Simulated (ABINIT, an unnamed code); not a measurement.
# Do two plane-wave codes agree on NaAsF6 (Fm-3m)?, part 2 of 2

Wanted: a cross-check of GW on NaAsF6 (Fm-3m) between programs and kinds of potentials.

ABINIT 10.8.3 and the unnamed code; LDA and many-body steps on it, plane waves. Known limits of the many-body steps: not at the basis limit; exchange with frozen shells missing; no spin-orbit coupling; coarse k mesh.

So far. Step 3 (Screening, 2×2×2 mesh, 116 bands, screening to 114.3 eV): Local fields lower ε∞ by 9 %. On a Γ-centred mesh this coarse the value itself is usually too large, while a short band sum pulls it down. Step 4 (ABINIT, norm-conserving, Godby-Needs plasmon pole): The gap on the mesh goes from 5.29 eV to 10.54 eV, a correction of +5.25 eV.

## (6) ABINIT, norm-conserving, contour deformation

This step: G0W0 on LDA, plane waves, norm-conserving pseudopotentials.

File run.abi:

```
acell 3*1.0 Angstrom
rprim 
  -0.000000000000 3.983049320000 3.983049320000
  3.983049320000 -0.000000000000 3.983049320000
  3.983049320000 3.983049320000 0.000000000000
ntypat 3
znucl 11 33 9
natom 8
typat 1 2 3 3 3 3 3 3
xred 
  0.500000000000 0.500000000000 0.500000000000
  0.000000000000 0.000000000000 0.000000000000
  0.781629880000 0.781629880000 0.218370120000
  0.218370120000 0.781629880000 0.218370120000
  0.781629880000 0.218370120000 0.218370120000
  0.218370120000 0.218370120000 0.781629880000
  0.781629880000 0.218370120000 0.781629880000
  0.218370120000 0.781629880000 0.781629880000
pp_dirpath "pseudos"
pseudos "Na.upf, As.upf, F.upf"
ecut 38
ngkpt 2 2 2
nshiftk 1
shiftk 0 0 0
kptopt 1
chksymbreak 0
istwfk *1
occopt 1
irdwfk 1
optdriver 4
nband 116
gwcalctyp 2
ecutsigx 38
symsigma 1
nkptgw 1
kptgw 
  0.0000000000 0.0000000000 0.0000000000
bdgw 
  31 35
ecuteps 4.2
irdscr 1
indata_prefix "in"
outdata_prefix "out"
tmpdata_prefix "tmp"
```

Command:

```console
> OMP_NUM_THREADS=1 mpirun -n 4 abinit run.abi > log
```

Numbers of over 12 decimals in the logs are rounded to 6 here.

What it wrote:

```text
.Version 10.8.3 of ABINIT. v10.8.2 released Aug 2026.

 Symmetries : space group Fm -3 m (#225); Bravais cF (face-center cubic)
[... echo of the input left out ...]
== DATASET  1 ==================================================================
-   mpi_nproc: 4, omp_nthreads: 1 (-1 if OMP is not activated)

--- !DatasetInfo
iteration_state: {dtset: 1, }
dimensions: {natom: 8, nkpt: 3, mband: 116, nsppol: 1, nspinor: 1, nspden: 1, mpw: 9577, }
cutoff_energies: {ecut:  38.0, pawecutdg:  -1.0, }
electrons: {nelect:   6.60000000E+01, charge:   0.00000000E+00, occopt:   1.00000000E+00, tsmear:   1.00000000E-02, }

 SIGMA: Calculation of the GW corrections

 Based on a program developped by R.W. Godby, V. Olevano, G. Onida, and L. Reining.
 Incorporated in ABINIT by V. Olevano, G.-M. Rignanese, and M. Torrent.
.Using double precision arithmetic ; gwpc =  8

[... cell and pseudopotentials left out ...]
--------------------------------------------------------------------------------

 ==== K-mesh for the wavefunctions ====
 Number of points in the irreducible wedge :     3
[... list of points left out ...]
 Together with 48 symmetry operations and time-reversal symmetry
 yields     8 points in the full Brillouin Zone.

 ==== Q-mesh for screening function ====
 Number of points in the irreducible wedge :     3
[... list of points left out ...]
 Together with 48 symmetry operations and time-reversal symmetry
 yields     8 points in the full Brillouin Zone.

 vcoul_init : cutoff-mode = AUXILIARY_FUNCTION
 q-points for optical limit:   1
     1)      0.000010    0.000020    0.000030
 setmesh: FFT mesh size selected  =    60x   60x   60
          total number of points  =       216000

 Number of electrons calculated from density =   66.0000; Expected =   66.0000
[...]
number of symmetry operations                      48
 number of k-points in BZ                            8
 number of q-points in BZ                            8
 number of frequencies for dSigma/dE                 9
 frequency step for dSigma/dE [eV]                0.25
 number of omega for Sigma on real axis              0
 max omega for Sigma on real axis  [eV]           0.00
 zcut for avoiding poles [eV]                     0.10

 EPSILON^-1 parameters (SCR file):
 dimension of the eps^-1 matrix on file            339
 dimension of the eps^-1 matrix used               339
 number of plane-waves for wavefunctions          9577
 number of bands                                   116
 number of q-points in IBZ                           3
 number of frequencies                              24
 number of real frequencies                         16
 number of imag frequencies                          8

 matrix elements of self-energy operator (all in [eV])

 Perturbative Calculation

--- !SelfEnergy_ee
iteration_state: {dtset: 1, }
kpoint     : [   0.000,    0.000,    0.000, ]
spin       : 1
KS_gap     :    5.286
QP_gap     :   10.502
Delta_QP_KS:    5.216
data: !SigmaeeData |
     Band     E0 <VxcDFT>   SigX SigC(E0)      Z dSigC/dE  Sig(E)    E-E0       E
       31  -3.964 -23.072 -30.801   5.021   0.813  -0.230 -25.274  -2.202  -6.166
       31   0.000   0.000   0.000   0.000   0.000   0.000   0.000   0.000   0.000
       32  -3.964 -23.072 -30.801   5.021   0.813  -0.230 -25.274  -2.202  -6.166
[...]
35   5.312  -9.938  -5.419  -1.937   0.904  -0.106  -7.603   2.335   7.647
       35   0.000   0.000   0.000  -0.001   0.000   0.000  -0.001  -0.001  -0.001

== END DATASET(S) ==============================================================
================================================================================

 -outvars: echo values of variables after computation  --------
           etotal      0.0000000000E+00
            nband         116
             nkpt           3
          spgroup         225
 [... the other variables as echoed above ...]

 Calculation completed.
```

This step gave:

- G0W0 gap on the points computed: 10.50 eV
- starting gap on the mesh: 5.286 eV
- k of the valence top: 0, 0, 0
- k of the conduction bottom: 0, 0, 0
- Z at the valence top: 0.813
- Z at the conduction bottom: 0.878
- least direct G0W0 gap on the computed points: 10.50 eV

Against G0W0 in ABINIT (2×2×2 mesh, 116 bands, screening to 114.3 eV, Godby-Needs plasmon pole), the gap moves by −0.037 eV.

## (7) the unnamed code, norm-conserving, Godby-Needs plasmon pole

This step: unnamed code; G0W0 on LDA, plane waves, norm-conserving pseudopotentials.

Now the one-shot GW correction: screening in the RPA, then the self-energy of the levels asked for.

File input.yaml:

```yaml
crystal:
  lattice:
    - [0.0, 3.98304932, 3.98304932]
    - [3.98304932, 0.0, 3.98304932]
    - [3.98304932, 3.98304932, 0.0]
  atoms:
    - { symbol: Na, position: [0.5, 0.5, 0.5] }
    - { symbol: As, position: [0.0, 0.0, 0.0] }
    - { symbol: F, position: [0.78162988, 0.78162988, 0.21837012] }
    - { symbol: F, position: [0.21837012, 0.78162988, 0.21837012] }
    - { symbol: F, position: [0.78162988, 0.21837012, 0.21837012] }
    - { symbol: F, position: [0.21837012, 0.21837012, 0.78162988] }
    - { symbol: F, position: [0.78162988, 0.21837012, 0.78162988] }
    - { symbol: F, position: [0.21837012, 0.78162988, 0.78162988] }
kpoints:
  mp_grid: { grid: [2, 2, 2] }
hamiltonian:
  xc: lda
  pseudopotentials: { kind: nc, accuracy: standard }
scf:
  occupations: { method: fixed }
gw:
  n_empty_bands: 83
  ecut_chi: 114.29
  qp_bands: [v2, c2]
  qp_kpoints: [[0.0, 0.0, 0.0]]
  screening: { model: godby_needs }
  pair_densities: pseudo
  plasmon_pole_fit_frequency: 26.8343
basis:
  ecutwfc: 1034.03
```

Command:

```console
> dft run input.yaml --threads 4 --pin off --max-ram 5529MiB --backend cpu --events-out ev --progress --plain --runs-dir out
```

What it wrote:

```text
Warning: basis.ecutwfc = 1034.03 eV is below the records' recommended 1197.300995 eV, and the density's cutoff is lower with it unless basis.ecutrho_ratio is high enough to keep the records' density cutoff: compare with a run at a higher cutoff
Engine: dft, aarch64-unknown-linux-gnu
Pseudopotentials: kind: nc
Pseudopotential: Na, nc, valence charge 9, recommended cutoff 1197.300995 eV (normal), Na.nc.paw (PseudoDojo's, or run here from an input of PseudoDojo's; its table is named by hamiltonian.pseudopotentials.accuracy)
Pseudopotential: As, nc, valence charge 15, recommended cutoff 1088.45545 eV (normal), As.nc.paw (PseudoDojo's, or run here from an input of PseudoDojo's; its table is named by hamiltonian.pseudopotentials.accuracy)
Pseudopotential: F, nc, valence charge 7, recommended cutoff 1142.878222 eV (normal), F.nc.paw (PseudoDojo's, or run here from an input of PseudoDojo's; its table is named by hamiltonian.pseudopotentials.accuracy)
Functional definition: SPW92
  exchange = slater_x
  correlation = pw_c
Crystal: 8 atoms, lattice volume = 126.380 Å³
Basis set: ecut = 1034.03 eV, 9577 PW (Γ)
Bands: 41, of which v1, the nominal top of the filled ones, is band 33 counted from 1 (32 counted from 0)
Symmetry: 48 space group operations
Space group: Fm-3m (ITA 225), of the structure as read, at distance tolerance 5.0e-5 Å
k-points: 3 of 8
Non-local potential: Na, projectors of the file, l = 0: 2, l = 1: 2
Non-local potential: As, projectors of the file, l = 0: 2, l = 1: 2, l = 2: 2
Non-local potential: F, projectors of the file, l = 0: 2, l = 1: 2, l = 2: 1
Initial density: superposition of atomic densities (chi_scale 0.1, normalization cell, long waves kept (reshape's long-wave potential 0.02 eV rms))
Initial wavefunctions: pseudopotential atomic-orbital guess
Functional: x = slater, c = lda
SCF iter   1: F=—  HF=-8146.400782 eV  |F-HF|=—  |Δ(HF+E_count)|=         —  Δρ=1.08e-1  dr2=7.27e0  ethr=3.10e-3  ⟨swp⟩=5.0  Hψ=507  notcnv=0  defer=18
preconditioner: auto → Resta (q_TF=auto, 2.448 Å⁻¹)  ε∞=2.5  [insulator: Δε(μ)=4.387 eV  Ē_g=19.860 eV  n_scr=26 (ndim 8)  ℏωp=24.3 eV  f_vac=0.300  ε∞_Penn≈2.5]
SCF iter   2: F=—  HF=-8143.142193 eV  |F-HF|=—  |Δ(HF+E_count)|=    3.26e0  Δρ=3.90e-2  dr2=1.36e0  ethr=3.10e-3  ⟨swp⟩=3.0  Hψ=263  notcnv=0  defer=18
SCF iter   3: F=—  HF=-8142.407210 eV  |F-HF|=—  |Δ(HF+E_count)|=   7.35e-1  Δρ=1.28e-2  dr2=1.50e-1  ethr=2.07e-3  ⟨swp⟩=3.0  Hψ=227  notcnv=0  defer=17
SCF iter   4: F=—  HF=-8142.341401 eV  |F-HF|=—  |Δ(HF+E_count)|=   6.58e-2  Δρ=4.02e-3  dr2=2.25e-2  ethr=2.27e-4  ⟨swp⟩=3.0  Hψ=183  notcnv=0  defer=18
SCF iter   5: F=—  HF=-8142.333806 eV  |F-HF|=—  |Δ(HF+E_count)|=   7.59e-3  Δρ=9.58e-4  dr2=9.69e-4  ethr=3.40e-5  ⟨swp⟩=2.3  Hψ=200  notcnv=0  defer=18
SCF iter   6: F=—  HF=-8142.334285 eV  |F-HF|=—  |Δ(HF+E_count)|=   4.79e-4  Δρ=1.91e-4  dr2=4.19e-5  ethr=1.47e-6  ⟨swp⟩=2.0  Hψ=205  notcnv=0  defer=18
SCF iter   7: F=—  HF=-8142.334350 eV  |F-HF|=—  |Δ(HF+E_count)|=   6.55e-5  Δρ=3.87e-5  dr2=1.76e-6  ethr=6.35e-8  ⟨swp⟩=2.0  Hψ=171  notcnv=0  defer=17
SCF iter   8: F=-8142.334355 eV  HF=-8142.334355 eV  |F-HF|=2.55e-7  |Δ(HF+E_count)|=   4.76e-6  Δρ=9.61e-6  dr2=6.72e-8  ethr=1.52e-10  ⟨swp⟩=10.7  Hψ=642  notcnv=0
SCF 1 converged in 8 iterations: F = -8142.334355 eV  dr2 = 6.72e-8
NSCF: frozen V_eff on 3 k-points
G₀W₀ screening: q 1/3
[... further progress lines ...]
NSCF: frozen V_eff on 1 k-points
NSCF: frozen V_eff on 1 k-points
SCF converged after 8 iterations
Free energy (F): -8142.334355 eV
Harris-Foulkes:  -8142.334355 eV  (|F-HF|=2.55e-7)
Internal energy: -8142.334355 eV  (E = F + TS)
E sigma→0 (E₀):  -8142.334355 eV
Fermi energy:    -1.820193 eV
--- Per-component energies (eV) ---
  E_band       = -999.017121
  E_kinetic    = 5494.406258
  E_local      = -9960.382246  (includes V_loc(G=0)·N_el)
  E_nonlocal   = -2258.670221
  E_hartree    = 3701.680351
  E_xc         = -1701.750280
  E_vxc        = -1677.718799  (∫ρ·V_xc dr)
  E_ewald      = -3417.618218
  E_smearing   = -0.000000  (= −TS)
  E_closure    = -0.000000  (closes the sum)
  Σ components = -8142.334355   (vs F -8142.334355, Δ=0.00e0)
--- Band table (eV) ---
  k-point 0: bands = [... 29 lower, -2.6073, -1.8202, -1.8202, -1.8202, 3.4643, 7.4535, 9.7254, 9.7254, ... 4 higher]
  k-point 1: bands = [... 29 lower, -2.5115, -1.9863, -1.9863, -1.9284, 4.3655, 7.8620, 8.8642, 10.3649, ... 4 higher]
  k-point 2: bands = [... 29 lower, -2.6422, -2.1423, -2.1423, -1.8243, 4.4726, 8.6734, 9.7337, 9.8275, ... 4 higher]
--- G₀W₀: ω_p = 26.8343 eV, 8 q-points, 83 empty bands' worth ---
  eigenvalues of the whole cell's RPA ε∞ on this k-mesh (on a slab, of 1 + 4πα/V) = 1.7410, 1.7410, 1.7410; static W/v taken at q = 0 is 0.574379
  GN-PPA: 213666/939157 pairs with Re ω̃² < 0 across q-mesh
  bands read: the sum over 116 bands ends inside a degenerate multiplet in 1 slot, whose members it reads at an even weight; the widest, k=0: bands 115 to 117 (counted from 1) at 2/3 each
    ik  band        ε_KS         Σx   Σc(E_QP)       V_xc       Z   E_QP_lin       E_QP  E_QP is
     0    32     -1.8202   -31.4752     5.8079   -23.0713  0.8213    -4.4528    -4.4162  root
     0    33     -1.8202   -31.4752     5.8079   -23.0713  0.8213    -4.4528    -4.4162  root
     0    34      3.4643   -13.1341    -2.1674   -18.1665  0.8752     6.3405     6.3294  root
     0    35      7.4535    -5.4226    -2.2961    -9.9402  0.9016     9.6490     9.6751  root
```

It took 4.5 s on 4 threads; peak memory 0.68 GiB; 17 s of CPU time.

This step gave:

```yaml
g0w0_gap_on_the_points_computed: 10.75 eV
starting_gap_on_the_mesh: 5.285 eV
z_at_the_valence_top: 0.8213
z_at_the_conduction_bottom: 0.8752
k_of_the_valence_top: 0, 0, 0
k_of_the_conduction_bottom: 0, 0, 0
gap_by_the_linearised_equation: 10.79 eV
```

Against G0W0 in ABINIT (2×2×2 mesh, 116 bands, screening to 114.3 eV, Godby-Needs plasmon pole), the gap moves by +0.207 eV.

## (8) the unnamed code, PAW, contour deformation

This step: G0W0 on LDA, plane waves, PAW.

Changes to input.yaml since step 7:

```diff
@@ -18,3 +18,2 @@
   xc: lda
-  pseudopotentials: { kind: nc, accuracy: standard }
 scf:
@@ -26,6 +25,2 @@
   qp_kpoints: [[0.0, 0.0, 0.0]]
-  screening: { model: godby_needs }
-  pair_densities: pseudo
-  plasmon_pole_fit_frequency: 26.8343
-basis:
-  ecutwfc: 1034.03
+  screening: { model: contour_deformation }
```

What it wrote:

```text
[...]
Crystal: 8 atoms, lattice volume = 126.380 Å³
Basis set: ecut = 420 eV, 2445 PW (Γ)
Bands: 41, of which v1, the nominal top of the filled ones, is band 33 counted from 1 (32 counted from 0)
Symmetry: 48 space group operations
[...]
k-points: 3 of 8
[...]
SCF iter   1: F=—  HF=-11004.984453 eV  |F-HF|=—  |Δ(HF+E_count)|=         —  Δρ=1.44e-2  dr2=1.76e-1  ethr=1.77e-3  ⟨swp⟩=4.0  Hψ=490  notcnv=0  defer=18
[...]
SCF iter   7: F=-11004.925897 eV  HF=-11004.925897 eV  |F-HF|=4.21e-8  |Δ(HF+E_count)|=   3.87e-7  Δρ=4.15e-6  dr2=2.86e-8  ethr=1.52e-10  ⟨swp⟩=8.3  Hψ=453  notcnv=0
SCF 1 converged in 7 iterations: F = -11004.925897 eV  dr2 = 2.86e-8
[...]
NSCF: frozen V_eff on 3 k-points
G₀W₀ screening: q 1/3
[... further progress lines ...]
[...]
SCF converged after 7 iterations
Free energy (F): -11004.925897 eV
[...]
Internal energy: -11004.925897 eV  (E = F + TS)
E sigma→0 (E₀):  -11004.925897 eV
Fermi energy:    -1.868031 eV
[...]
--- Band table (eV) ---
  k-point 0: bands = [... 29 lower, -2.6610, -1.8680, -1.8680, -1.8680, 3.4767, 7.4074, 9.7091, 9.7091, ... 4 higher]
  k-point 1: bands = [... 29 lower, -2.5653, -2.0349, -2.0349, -1.9780, 4.4022, 7.8097, 8.8028, 10.3194, ... 4 higher]
  k-point 2: bands = [... 29 lower, -2.6924, -2.1925, -2.1925, -1.8727, 4.5115, 8.6146, 9.6762, 9.8035, ... 4 higher]
--- G₀W₀: contour deformation, 5 samples at zero and on the imaginary axis and 1 off it, 8 q-points, 83 empty bands' worth ---
[...]
0    32     -1.8680   -32.8625     5.9101   -24.7221  0.8032    -4.1525    -4.0983  root
     0    33     -1.8680   -32.8625     5.9101   -24.7221  0.8032    -4.1525    -4.0983  root
     0    34      3.4767   -14.4744    -2.2272   -20.0871  0.8694     6.9248     6.8621  root
     0    35      7.4074    -6.0899    -2.3568   -10.8420  0.8932     9.8368     9.8027  root
```

The job ended after 2.1 s (4 threads; peak memory 0.42 GiB).

Numbers from this step:

```
G0W0 gap on the points computed : 10.96 eV
starting gap on the mesh        : 5.345 eV
Z at the valence top            : 0.8032
Z at the conduction bottom      : 0.8694
k of the valence top            : 0, 0, 0
k of the conduction bottom      : 0, 0, 0
gap by the linearised equation  : 11.08 eV
```

Against G0W0 in ABINIT (2×2×2 mesh, 116 bands, screening to 114.3 eV, contour deformation), the gap moves by +0.458 eV.

## (9) the unnamed code, norm-conserving, contour deformation

This step: G0W0 on LDA, plane waves, norm-conserving pseudopotentials.

Changes to input.yaml since step 8:

```diff
@@ -18,2 +18,3 @@
   xc: lda
+  pseudopotentials: { kind: nc, accuracy: standard }
 scf:
@@ -26 +27,4 @@
   screening: { model: contour_deformation }
+  pair_densities: pseudo
+basis:
+  ecutwfc: 1034.03
```

What it wrote:

```text
[...]
Crystal: 8 atoms, lattice volume = 126.380 Å³
Basis set: ecut = 1034.03 eV, 9577 PW (Γ)
Bands: 41, of which v1, the nominal top of the filled ones, is band 33 counted from 1 (32 counted from 0)
Symmetry: 48 space group operations
[...]
k-points: 3 of 8
[...]
k-point 2: bands = [... 29 lower, -2.6422, -2.1423, -2.1423, -1.8243, 4.4726, 8.6734, 9.7337, 9.8275, ... 4 higher]
[...]
0    32     -1.8202   -31.4752     5.8748   -23.0713  0.8061    -4.4212    -4.3494  root
     0    33     -1.8202   -31.4752     5.8748   -23.0713  0.8061    -4.4212    -4.3494  root
     0    34      3.4643   -13.1341    -2.2206   -18.1665  0.8689     6.3161     6.2762  root
     0    35      7.4535    -5.4226    -2.3665    -9.9402  0.8939     9.6315     9.6046  root
[key lines of the parts left out:]
SCF converged after 8 iterations
Free energy (F): -8142.334355 eV
Fermi energy:    -1.820193 eV
```

Elapsed: 4.6 s, on 4 threads; peak memory 0.68 GiB; 17 s of CPU time.

Numbers from this step:

```yaml
g0w0_gap_on_the_points_computed: 10.63 eV
starting_gap_on_the_mesh: 5.285 eV
k_of_the_valence_top: 0, 0, 0
k_of_the_conduction_bottom: 0, 0, 0
gap_by_the_linearised_equation: 10.74 eV
```

Against G0W0 in ABINIT (2×2×2 mesh, 116 bands, screening to 114.3 eV, contour deformation), the gap moves by +0.124 eV.

## (10) The runs together

Times are wall times on the hardware named with each run, good to a factor of about two. A run's time includes the screening step that it read.

```
                                              run   mesh  bands  screening cutoff (eV)  DFT gap (eV)  gap on the mesh (eV)  direct (eV)  ε∞ used   time
ABINIT, norm-conserving, Godby-Needs plasmon pole  2×2×2    116                  114.3         5.286                10.539       10.539     1.73      -
     ABINIT, norm-conserving, contour deformation  2×2×2    116                  114.3         5.286                10.502       10.502     1.73      -
unnamed code, norm-conserving, Godby-Needs plasmon pole  2×2×2    116                 114.29         5.285                10.746            -     1.74  4.5 s
                unnamed, PAW, contour deformation  2×2×2    116                 114.29         5.345                10.960            -     1.74  2.1 s
    unnamed, norm-conserving, contour deformation  2×2×2    116                 114.29         5.285                10.626            -     1.74  4.6 s
```

## (11) What came out

```
ABINIT, norm-conserving, Godby-Needs plasmon pole : 10.539 eV
ABINIT, norm-conserving, contour deformation      : 10.502 eV
unnamed code, norm-conserving, Godby-Needs plasmon pole : 10.746 eV
unnamed code, PAW, contour deformation                  : 10.960 eV
unnamed code, norm-conserving, contour deformation      : 10.626 eV
known limits                                      : not at the basis limit; exchange with frozen shells missing; no spin-orbit coupling; coarse k mesh
```

In words: unnamed code, norm-conserving, Godby-Needs plasmon pole lies +0.207 eV from ABINIT, norm-conserving, Godby-Needs plasmon pole; the starts differ by −0.002 eV and the shifts by +0.208 eV. The unnamed code solves the quasiparticle equation for its root while ABINIT linearises it; linearised, the unnamed code gives 10.793 eV, +0.254 eV from ABINIT. The unnamed code, PAW, contour deformation lies +0.458 eV from ABINIT, norm-conserving, contour deformation; the starts differ by +0.059 eV and the shifts by +0.400 eV. The unnamed code solves the quasiparticle equation for its root while ABINIT linearises it; linearised, the unnamed code gives 11.077 eV, +0.575 eV from ABINIT. The unnamed code, norm-conserving, contour deformation lies +0.124 eV from ABINIT, norm-conserving, contour deformation; the starts differ by −0.002 eV and the shifts by +0.125 eV. The unnamed code solves the quasiparticle equation for its root while ABINIT linearises it; linearised, the unnamed code gives 10.737 eV, +0.235 eV from ABINIT. Rows with PAW differ in potentials and in the treatment of core-valence exchange; only pairs with norm-conserving files and the same frequency model test the programs themselves. The unnamed code builds its density on the GW mesh itself and its time holds the whole chain; ABINIT read a density from a denser mesh. Bands and cutoff are finite, so the gap is not at the basis limit. The miss can reach some tenths of an eV and take either sign; the mesh is an error of its own. In the G0W0 runs levels were corrected at 1 k point alone, so a gap called «on the mesh» is the least over those, and an edge elsewhere would be missed. The 2×2×2 mesh is coarse for this cell (its supercell is 11 Å along the shortest edge). The RPA ε∞ on it, from the LDA start, is 1.74; such meshes misread the long-range screening, most where the gap is narrow. The norm-conserving file of at least one element keeps a d shell over frozen s and p shells of the same row. Exchange with those shells is missing from the self-energy, an error of 0.3 to 0.9 eV in cases checked, whose sign depends on which edge lies on those atoms. The many-body steps are scalar-relativistic: spin-orbit coupling is not in them.

[Paths, hosts, dates, memory and timing lines, banners, echoed tables and standing remarks are left out of the program output.]

[Logs are printed without paths, hosts, clocks, repeated set-up lines and the standing remarks that a program may print on its own settings, such as how far it seeks lower states.]

[Runs of the session that timed out or met a known fault of the program may be left out.]

[Hosts, paths, dates, database ids (printed as entryN), source tags and the programs' standing remarks are cut or masked in the printed files.]

[G0W0 gaps are taken among the corrected bands and points alone; a level outside them can change the order at an edge.]

[Where the unnamed code stands beside ABINIT at settings called matched, ABINIT's density can come from a denser mesh and the files from another edition; pairs whose starting gaps differed by over 0.03 eV were left out, so agreement reads better than it is.]
